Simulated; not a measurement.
**How many bands does the GW gap of SbAsO3 (layers cut from the bulk crystal) need?**

How do accuracy and time trade against each other in G0W0 on SbAsO3 (layers cut from the bulk crystal)?

Main program and level: unnamed code; G0W0 on PBEsol, plane waves, PAW; PAW set soft_1.

## Step 1: Set-up

The cell holds 10 atoms: 2 As, 6 O and 2 Sb. Cell: a = 5.269 Å, b = 4.362 Å, c = 31.600 Å, α = 90.0°, β = 90.0°, γ = 85.9°. It derives from SbAsO3. Vacuum lies along c.

The structure was relaxed with PBEsol-D3(BJ). The runs that relaxed it are not among those shown. Spin-orbit coupling is left out unless a step names it. The Coulomb interaction is cut off across the vacuum.

## Step 2: 243 empty bands, screening to 28 eV

G0W0 replaces the xc potential by the self-energy, built once from these orbitals. Only a window of levels is corrected, while the sums run over the empty bands that the input names. This step takes PAW set soft_1 files.

Input file input.yaml:

```yaml
crystal:
  lattice:
    - [5.2690735932, -0.0454339763, 0.0]
    - [0.3485253176, 4.3476423212, 0.0]
    - [0.0, 0.0, 31.6]
  atoms:
    - { symbol: As, position: [0.7388045423, 0.0364389266, 0.4339077343] }
    - { symbol: O, position: [0.823777598, 0.6308658995, 0.4359323412] }
    - { symbol: O, position: [0.0553872955, 0.0962318388, 0.4524020308] }
    - { symbol: Sb, position: [0.1809304909, 0.530873571, 0.4577152474] }
    - { symbol: O, position: [0.5621000733, 0.0798897641, 0.4826491518] }
    - { symbol: O, position: [0.0621000733, 0.5798897641, 0.5173508482] }
    - { symbol: Sb, position: [0.6809304909, 0.030873571, 0.5422847526] }
    - { symbol: O, position: [0.5553872955, 0.5962318388, 0.5475979692] }
    - { symbol: O, position: [0.323777598, 0.1308658995, 0.5640676588] }
    - { symbol: As, position: [0.2388045423, 0.5364389266, 0.5660922657] }
  periodic: [true, true, false]
kpoints:
  mp_grid: { grid: [2, 4, 1] }
hamiltonian:
  xc: pbesol
  pseudopotentials: { kind: paw, paw: { folder: soft_1 }, xc_functional: pbe }
scf:
  occupations: { method: fixed }
gw:
  n_empty_bands: 243
  ecut_chi: 28
  qp_bands: [v3, c3]
  qp_kpoints: band_edges
  screening: { model: contour_deformation }
```

Run with:

```bash
$ dft run input.yaml --threads 4 --pin off --max-ram 17510MiB --backend cpu --events-out ev --progress --plain --runs-dir out
```

Numbers of over 12 decimals in the logs are rounded to 6 here.

Log:

```text
Engine: dft, aarch64-unknown-linux-gnu
Pseudopotentials: kind: paw
Pseudopotential: As, paw, valence charge 15, recommended cutoff 420 eV (normal), soft_1/As.paw
Pseudopotential: O, paw, valence charge 6, recommended cutoff 420 eV (normal), soft_1/O.paw
Pseudopotential: Sb, paw, valence charge 15, recommended cutoff 420 eV (normal), soft_1/Sb.paw
Functional definition: PBEsol
  exchange = pbesol_x
  correlation = pbesol_c
Crystal: 10 atoms, lattice volume = 724.395 Å³
Basis set: ecut = 420 eV, 14147 PW (Γ)
Bands: 58, of which v1, the nominal top of the filled ones, is band 48 counted from 1 (47 counted from 0)
Symmetry: 2 space group operations
Space group: Pc (ITA 7), of the structure as read, at distance tolerance 9.0e-5 Å
k-points: 6 of 8 (time reversal used)
Non-local potential: As, projectors of the file, l = 0: 2, l = 1: 2, l = 2: 3, l = 3: 1
Non-local potential: O, projectors of the file, l = 0: 2, l = 1: 2, l = 2: 1
Non-local potential: Sb, projectors of the file, l = 0: 2, l = 1: 2, l = 2: 2, l = 3: 1
PAW form: soft (Blöchl's): semilocal exchange-correlation on the pseudo side does not see the compensation charge
PAW frozen core: As, regenerated for the run's functional, and the local potential with it (the file was generated under x = pbe(κ = 0.804, μ = 0.219515), c = pbe(β = 0.066725))
PAW frozen core: O, regenerated for the run's functional, and the local potential with it (the file was generated under x = pbe(κ = 0.804, μ = 0.219515), c = pbe(β = 0.066725))
PAW frozen core: Sb, regenerated for the run's functional, and the local potential with it (the file was generated under x = pbe(κ = 0.804, μ = 0.219515), c = pbe(β = 0.066725))
PAW one-centre angular grid: As, 590 points (default); XC on 64 Gauss nodes
PAW one-centre angular grid: O, 110 points (default); XC on 64 Gauss nodes
PAW one-centre angular grid: Sb, 590 points (default); XC on 64 Gauss nodes
Initial density: superposition of atomic densities (neutral atoms: chi_scale 0, normalization atom)
Initial wavefunctions: pseudopotential atomic-orbital guess
Functional: x = pbesol(κ = 0.804, μ = 0.123457), c = pbesol(β = 0.046)
SCF iter   1: F=—  HF=-25813.748534 eV  |F-HF|=—  |Δ(HF+E_count)|=         —  Δρ=6.61e-2  dr2=3.35e1  ethr=3.10e-3  ⟨swp⟩=6.7  Hψ=1415  notcnv=0  defer=48
preconditioner: auto → Resta (q_TF=auto, 1.948 Å⁻¹)  ε∞=1.6  [insulator: Δε(μ)=4.574 eV  Ē_g=13.795 eV  n_scr=90 (ndim 8)  ℏωp=10.3 eV  f_vac=0.754  ε∞_Penn≈1.6  vacuum switching on, ρ_ref=1.4e-2 e/Å³]
SCF iter   2: F=—  HF=-25806.970514 eV  |F-HF|=—  |Δ(HF+E_count)|=    6.78e0  Δρ=4.43e-2  dr2=9.16e0  ethr=3.10e-3  ⟨swp⟩=5.8  Hψ=1021  notcnv=0  defer=47
SCF iter   3: F=—  HF=-25804.910022 eV  |F-HF|=—  |Δ(HF+E_count)|=    2.06e0  Δρ=1.06e-2  dr2=5.02e-1  ethr=3.10e-3  ⟨swp⟩=4.0  Hψ=643  notcnv=0  defer=41
SCF iter   4: F=—  HF=-25804.874974 eV  |F-HF|=—  |Δ(HF+E_count)|=   3.50e-2  Δρ=6.08e-3  dr2=3.56e-1  ethr=5.23e-4  ⟨swp⟩=3.8  Hψ=620  notcnv=0  defer=48
SCF iter   5: F=—  HF=-25804.814651 eV  |F-HF|=—  |Δ(HF+E_count)|=   6.03e-2  Δρ=1.75e-3  dr2=2.15e-2  ethr=3.71e-4  ⟨swp⟩=3.3  Hψ=529  notcnv=0  defer=48
SCF iter   6: F=—  HF=-25804.811156 eV  |F-HF|=—  |Δ(HF+E_count)|=   3.49e-3  Δρ=5.26e-4  dr2=1.19e-3  ethr=2.24e-5  ⟨swp⟩=3.5  Hψ=707  notcnv=0  defer=48
SCF iter   7: F=—  HF=-25804.811564 eV  |F-HF|=—  |Δ(HF+E_count)|=   4.08e-4  Δρ=4.03e-4  dr2=1.23e-3  ethr=1.24e-6  ⟨swp⟩=2.8  Hψ=713  notcnv=0  defer=48
SCF iter   8: F=—  HF=-25804.811356 eV  |F-HF|=—  |Δ(HF+E_count)|=   2.08e-4  Δρ=1.55e-4  dr2=1.94e-4  ethr=1.24e-6  ⟨swp⟩=2.3  Hψ=501  notcnv=0  defer=48
SCF iter   9: F=—  HF=-25804.811310 eV  |F-HF|=—  |Δ(HF+E_count)|=   4.65e-5  Δρ=2.69e-5  dr2=3.33e-6  ethr=2.02e-7  ⟨swp⟩=3.0  Hψ=560  notcnv=0  defer=46
SCF iter  10: F=—  HF=-25804.811312 eV  |F-HF|=—  |Δ(HF+E_count)|=   2.60e-6  Δρ=8.09e-6  dr2=3.26e-7  ethr=3.47e-9  ⟨swp⟩=3.5  Hψ=837  notcnv=0  defer=46
SCF iter  11: F=-25804.811313 eV  HF=-25804.811313 eV  |F-HF|=1.57e-8  |Δ(HF+E_count)|=   1.92e-7  Δρ=1.90e-6  dr2=1.59e-8  ethr=1.04e-10  ⟨swp⟩=20.3  Hψ=1746  notcnv=0
SCF 1 converged in 11 iterations: F = -25804.811313 eV  dr2 = 1.59e-8
  greatest PAW one-centre occupation: 1.000 electrons in one spin orbital (limit 2), on the As atom at site 9 (counted from 0), in its partial waves of l = 2
NSCF: frozen V_eff on 6 k-points
G₀W₀ screening: q 1/6
[... further progress lines ...]
NSCF: frozen V_eff on 1 k-points
SCF converged after 11 iterations
Free energy (F): -25804.811313 eV
Harris-Foulkes:  -25804.811313 eV  (|F-HF|=1.57e-8)
Internal energy: -25804.811313 eV  (E = F + TS)
E sigma→0 (E₀):  -25804.811313 eV
Fermi energy:    -5.996137 eV
--- Per-component energies (eV) ---
  E_band       = -2194.731521
  E_kinetic    = 1527.364719
  E_local      = -225853.167272  (includes V_loc(G=0)·N_el)
  E_nonlocal   = 318.422643
  E_hartree    = 111939.464178
  E_xc         = -758.769236
  E_vxc        = -870.612110  (∫ρ·V_xc dr)
  E_paw        = -13817.028431  (= ΣΔE_a)
  E_vpaw       = -1195.664021  (= ΣTr[D̂ρ^β])
  E_aug_tail   = 0.004829  (compensation charges beyond the density's cutoff)
  E_ewald      = 100836.088960
  E_core_change = 2.808298  (= ΣΔE_core)
  E_smearing   = -0.000000  (= −TS)
  E_closure    = 0.000000  (closes the sum)
  Σ components = -25804.811313   (vs F -25804.811313, Δ=0.00e0)
--- Band table (eV; the first three rows and the last of 6) ---
  k-point 0: bands = [... 44 lower, -6.9849, -6.6751, -6.0114, -5.9961, -1.7102 (-1.7102°), -1.5589 (-1.5589°), -1.1542 (-1.1542°), -0.7372 (-0.7375°), ... 6 higher]
  k-point 1: bands = [... 44 lower, -6.6957, -6.5518, -6.2039, -6.1926, -1.5821, -1.5547, -1.0429 (-1.0429°), -0.8036 (-0.8036°), ... 6 higher]
  k-point 2: bands = [... 44 lower, -6.5959, -6.5959, -6.1633, -6.1633, -1.8367, -1.8367, -0.8045, -0.8045, ... 6 higher]
  k-point 5: bands = [... 44 lower, -6.8411, -6.3792, -6.2604, -6.0407, -2.0748, -1.8122, -1.1811, -1.0692, ... 6 higher]
  ° read free of the cell's end (the report's vacuum.weakly_bound_levels)
  °? not known for the slab's own: over its row's bound_up_to_ev there, or no deeper under its free states than its continued_xc_part_ev in size
--- G₀W₀: contour deformation, 5 samples at zero and on the imaginary axis and 1 off it, 8 q-points, 243 empty bands' worth ---
  eigenvalues of the whole cell's RPA ε∞ on this k-mesh (on a slab, of 1 + 4πα/V) = 1.1641, 1.7071, 1.9045; static W/v taken at q = 0 is 0.690444
  bands read: the sum over 291 bands ends inside a degenerate multiplet in 2 slots, whose members it reads at an even weight; the widest, k=2: bands 291 to 292 (counted from 1) at 1/2 each
  gw.qp_kpoints: band_edges: 6 of 6 stored k-points solved, in 1 pass; an edge of the gap read off the rows below is read off those points alone
    ik  band        ε_KS         Σx   Σc(E_QP)       V_xc       Z   E_QP_lin       E_QP  E_QP is
     0    46     -6.6751   -22.3800     3.1872   -18.4669  0.7778    -7.4102    -7.4009  root
     0    47     -6.0114   -21.3450     2.7035   -17.9902  0.7894    -6.6693    -6.6628  root
     0    48     -5.9961   -22.7093     3.1012   -18.8831  0.7836    -6.7297    -6.7212  root
     0    49     -1.7102    -8.5905    -2.6703   -12.5994  0.8213    -0.3447    -0.3717  root
     0    50     -1.5589    -9.3823    -2.9563   -13.9151  0.8129     0.0588     0.0176  root
     0    51     -1.1542    -7.1335    -2.4363   -10.7801  0.8385     0.0770     0.0560  root
     1    46     -6.5518   -22.2567     3.2694   -18.2038  0.7771    -7.3462    -7.3353  root
     1    47     -6.2039   -22.9787     3.2598   -18.9485  0.7798    -6.9843    -6.9742  root
     1    48     -6.1926   -22.1041     3.0210   -18.3737  0.7836    -6.9102    -6.9020  root
     1    49     -1.5821    -9.0962    -2.6769   -13.1121  0.8186    -0.2156    -0.2431  root
     1    50     -1.5547    -9.5284    -2.9311   -14.0255  0.8127     0.0517     0.0113  root
     1    51     -1.0429    -8.4438    -2.8442   -12.7475  0.8233     0.4507     0.4167  root
     2    46     -6.5959   -23.3070     3.5819   -18.8898  0.7725    -7.4442    -7.4311  root
     2    47     -6.1633   -22.0573     3.0489   -18.2748  0.7834    -6.9056    -6.8969  root
     2    48     -6.1633   -22.0573     3.0489   -18.2748  0.7834    -6.9056    -6.8969  root
     2    49     -1.8367    -9.7443    -2.8012   -14.0074  0.8161    -0.3427    -0.3747  root
     2    50     -1.8367    -9.7443    -2.8012   -14.0074  0.8161    -0.3427    -0.3747  root
     2    51     -0.8045   -10.0030    -3.0917   -14.7072  0.8101     0.8546     0.8080  root
     3    46     -6.6895   -23.0918     3.4928   -18.7791  0.7722    -7.5221    -7.5093  root
     3    47     -5.9963   -22.3087     2.9535   -18.6897  0.7852    -6.6687    -6.6618  root
     3    48     -5.9963   -22.3087     2.9535   -18.6897  0.7852    -6.6687    -6.6618  root
     3    49     -1.6801    -9.3405    -2.8711   -13.6942  0.8157    -0.1629    -0.1976  root
     3    50     -1.6801    -9.3405    -2.8711   -13.6942  0.8157    -0.1629    -0.1976  root
     3    51     -1.1141    -8.3435    -2.8924   -12.6523  0.8175     0.3356     0.3023  root
[...]
4    50     -1.6922    -9.2226    -2.8447   -13.5263  0.8161    -0.2000    -0.2332  root
     4    51     -1.4721    -9.7962    -2.9044   -14.1892  0.8143     0.0512     0.0165  root
     5    46     -6.3792   -22.0586     3.2220   -18.0062  0.7796    -7.2219    -7.2096  root
     5    47     -6.2604   -20.8432     2.6537   -17.5457  0.7884    -6.9107    -6.9041  root
     5    48     -6.0407   -21.8475     2.8922   -18.3065  0.7854    -6.6961    -6.6896  root
     5    49     -2.0748   -10.0198    -2.7237   -14.1729  0.8158    -0.6158    -0.6455  root
     5    50     -1.8122   -10.0294    -2.6920   -14.1254  0.8147    -0.3789    -0.4082  root
     5    51     -1.1811   -10.5907    -2.9475   -15.1293  0.8120     0.4511     0.4100  root
```

The job ended after 100 s (4 threads of Arm Neoverse V2, shared host; peak memory 4.2 GiB).

The column dr2 measures how far the density is from self-consistency, as an energy; F and HF (Harris–Foulkes) agree once it is small.

Numbers from this step:

```
bands summed                                 : 291
plane waves in the screening matrix          : 231
q-points in the mesh                         : 8
G0W0 gap on the mesh                         : 6.016 eV
k of the valence top                         : -0.5, 0, 0
k of the conduction bottom                   : -0.5, -0.5, 0
starting gap on the mesh                     : 3.921 eV
Z at the valence top                         : 0.7852
Z at the conduction bottom                   : 0.8158
least direct G0W0 gap on the computed points : 6.044 eV
```

The gap on the mesh goes from 3.92 eV to 6.02 eV, a correction of +2.10 eV. Between the two edge states, bare exchange in place of the xc potential would open the gap by 7.77 eV, and correlation takes back 5.68 eV.

## Step 3: 581 empty bands, screening to 50 eV

Bands and screening cutoff are moved together, since each hides the error of the other.

Edit input.yaml of step 2 so:

```diff
@@ -24,5 +24,6 @@
   occupations: { method: fixed }
+  convergence: { dr2_threshold: 1.0e-10 }
 gw:
-  n_empty_bands: 243
-  ecut_chi: 28
+  n_empty_bands: 581
+  ecut_chi: 50.0
   qp_bands: [v3, c3]
```

Log:

```text
[...]
Crystal: 10 atoms, lattice volume = 724.395 Å³
Basis set: ecut = 420 eV, 14147 PW (Γ)
Bands: 58, of which v1, the nominal top of the filled ones, is band 48 counted from 1 (47 counted from 0)
[... 1 set-up line as in the run before ...]
[...]
k-points: 6 of 8 (time reversal used)
[...]
SCF iter   1: F=—  HF=-25813.748534 eV  |F-HF|=—  |Δ(HF+E_count)|=         —  Δρ=6.61e-2  dr2=3.35e1  ethr=3.10e-3  ⟨swp⟩=6.7  Hψ=1415  notcnv=0  defer=48
[...]
SCF iter  15: F=-25804.811313 eV  HF=-25804.811313 eV  |F-HF|=1.35e-10  |Δ(HF+E_count)|=  9.82e-11  Δρ=3.46e-8  dr2=5.98e-12  ethr=1.00e-12  ⟨swp⟩=2.3  Hψ=836  notcnv=0
SCF 1 converged in 15 iterations: F = -25804.811313 eV  dr2 = 5.98e-12
[...]
NSCF: frozen V_eff on 6 k-points
G₀W₀ screening: q 1/6
[... further progress lines ...]
[...]
SCF converged after 15 iterations
Free energy (F): -25804.811313 eV
[...]
Internal energy: -25804.811313 eV  (E = F + TS)
E sigma→0 (E₀):  -25804.811313 eV
Fermi energy:    -5.996047 eV
[...]
--- Band table (eV; the first three rows and the last of 6) ---
  k-point 0: bands = [... 44 lower, -6.9848, -6.6750, -6.0113, -5.9960, -1.7101 (-1.7101°), -1.5588 (-1.5588°), -1.1541 (-1.1542°), -0.7371 (-0.7374°), ... 6 higher]
  k-point 1: bands = [... 44 lower, -6.6956, -6.5517, -6.2038, -6.1925, -1.5820, -1.5546, -1.0428 (-1.0428°), -0.8035 (-0.8035°), ... 6 higher]
  k-point 2: bands = [... 44 lower, -6.5958, -6.5958, -6.1632, -6.1632, -1.8366, -1.8366, -0.8044, -0.8044, ... 6 higher]
  k-point 5: bands = [... 44 lower, -6.8410, -6.3791, -6.2603, -6.0406, -2.0747, -1.8121, -1.1810, -1.0691, ... 6 higher]
  ° read free of the cell's end (the report's vacuum.weakly_bound_levels)
[...]
0    46     -6.6750   -22.3800     3.1805   -18.4669  0.7680    -7.4168    -7.4075  root
     0    47     -6.0113   -21.3450     2.6345   -17.9901  0.7785    -6.7395    -6.7316  root
     0    48     -5.9960   -22.7092     3.1068   -18.8830  0.7716    -6.7237    -6.7154  root
     0    49     -1.7101    -8.5904    -2.7974   -12.5992  0.8167    -0.4775    -0.4988  root
     0    50     -1.5588    -9.3823    -3.1376   -13.9151  0.8081    -0.1329    -0.1637  root
     0    51     -1.1541    -7.1332    -2.5350   -10.7796  0.8353    -0.0257    -0.0427  root
     1    46     -6.5517   -22.2566     3.2736   -18.2038  0.7673    -7.3415    -7.3309  root
     1    47     -6.2038   -22.9787     3.3002   -18.9485  0.7679    -6.9426    -6.9337  root
[...]
5    48     -6.0406   -21.8475     2.8550   -18.3065  0.7752    -6.7338    -6.7266  root
     5    49     -2.0747   -10.0197    -2.8748   -14.1729  0.8108    -0.7737    -0.7965  root
     5    50     -1.8121   -10.0294    -2.8262   -14.1254  0.8094    -0.5194    -0.5424  root
     5    51     -1.1810   -10.5907    -3.0946   -15.1293  0.8066     0.2951     0.2630  root
```

Wall time 6.4 min (4 threads); peak memory 9.9 GiB; 25 min of CPU time.

This step gave:

```yaml
bands_summed: 629
plane_waves_in_the_screening_matrix: 577
q_points_in_the_mesh: 8
g0w0_gap_on_the_mesh: 5.884 eV
k_of_the_valence_top: -0.5, 0, 0
k_of_the_conduction_bottom: -0.5, -0.5, 0
starting_gap_on_the_mesh: 3.921 eV
z_at_the_valence_top: 0.7744
z_at_the_conduction_bottom: 0.8108
least_direct_g0w0_gap_on_the_computed_points: 5.930 eV
```

Against the run with 2×4×1 mesh, 243 empty bands, screening to 28 eV, PAW set soft_1 files, the gap moves by −0.13 eV.

## Step 4: Convergence and cost

Times are wall times on 4 threads of Arm Neoverse V2, shared host, good to a factor of about two.

| mesh | files | frequency | bands summed | cutoff (eV) | start (eV) | G0W0 (eV) | time | host memory (GiB) |
| --- | --- | --- | --- | --- | --- | --- | --- | --- |
| 2×4×1 | PAW set soft_1 | contour deformation | 291 | 28 | 3.921 | 6.016 | 100 s | 4.2 |
| 2×4×1 | PAW set soft_1 | contour deformation | 629 | 50 | 3.921 | 5.884 | 6.4 min | 9.9 |

How the two edges are built up, in eV (the quasiparticle level is the starting level plus Σx plus Σc less Vxc):

| run | edge | start | Σx | Σc | Vxc | Z | QP |
| --- | --- | --- | --- | --- | --- | --- | --- |
| 291 bands | valence top | -6.00 | -22.31 | 2.95 | -18.69 | 0.79 | -6.66 |
| 291 bands | conduction bottom | -2.07 | -10.02 | -2.72 | -14.17 | 0.82 | -0.65 |
| 629 bands | valence top | -6.00 | -22.31 | 2.93 | -18.69 | 0.77 | -6.68 |
| 629 bands | conduction bottom | -2.07 | -10.02 | -2.87 | -14.17 | 0.81 | -0.80 |

## Step 5: Results

- 291 bands, 28 eV: 6.016 eV
- 629 bands, 50 eV: 5.884 eV
- estimated limit in bands and cutoff: 5.77 eV
- mesh and start: 2×4×1, PBEsol

What this shows: A line in one over the bands through the two rungs gives 5.77 eV, −0.11 eV from the top rung; with two points alone it is an unchecked estimate. The rungs stand 0.25 eV (291 bands) and 0.11 eV (629 bands) from it. From 291 to 629 bands the gap moves by −0.13 eV while the time grows 3.9-fold. Σc changes by −0.02 eV at the valence top and −0.15 eV at the conduction bottom, so the conduction edge carries most of the change. The 2×4×1 mesh misses a band edge: over a band path and its finer mesh (run apart) the PBEsol gap is 3.87 eV, so the G0W0 gap over the zone may lie about 0.05 eV below its value on the mesh. Mesh or cutoff lie under what a gap needs, so these runs test behaviour and cost; their gaps are not to be quoted. The mesh in the plane is coarse for a sheet; gap and any exciton binding can still move on denser ones. The many-body steps are scalar-relativistic: spin-orbit coupling is not in them.

[Paths, hosts, dates, memory and timing lines, banners, echoed tables and standing remarks are left out of the program output.]

[Logs are printed without paths, hosts, clocks, repeated set-up lines and the standing remarks that a program may print on its own settings, such as how far it seeks lower states.]

[Runs of the session that timed out or met a known fault of the program may be left out.]

[Cells called generated may have been cut or substituted from an entry of the Crystallography Open Database or the Materials Project.]

[Hosts, paths, dates, database ids (printed as entryN), source tags and the programs' standing remarks are cut or masked in the printed files.]
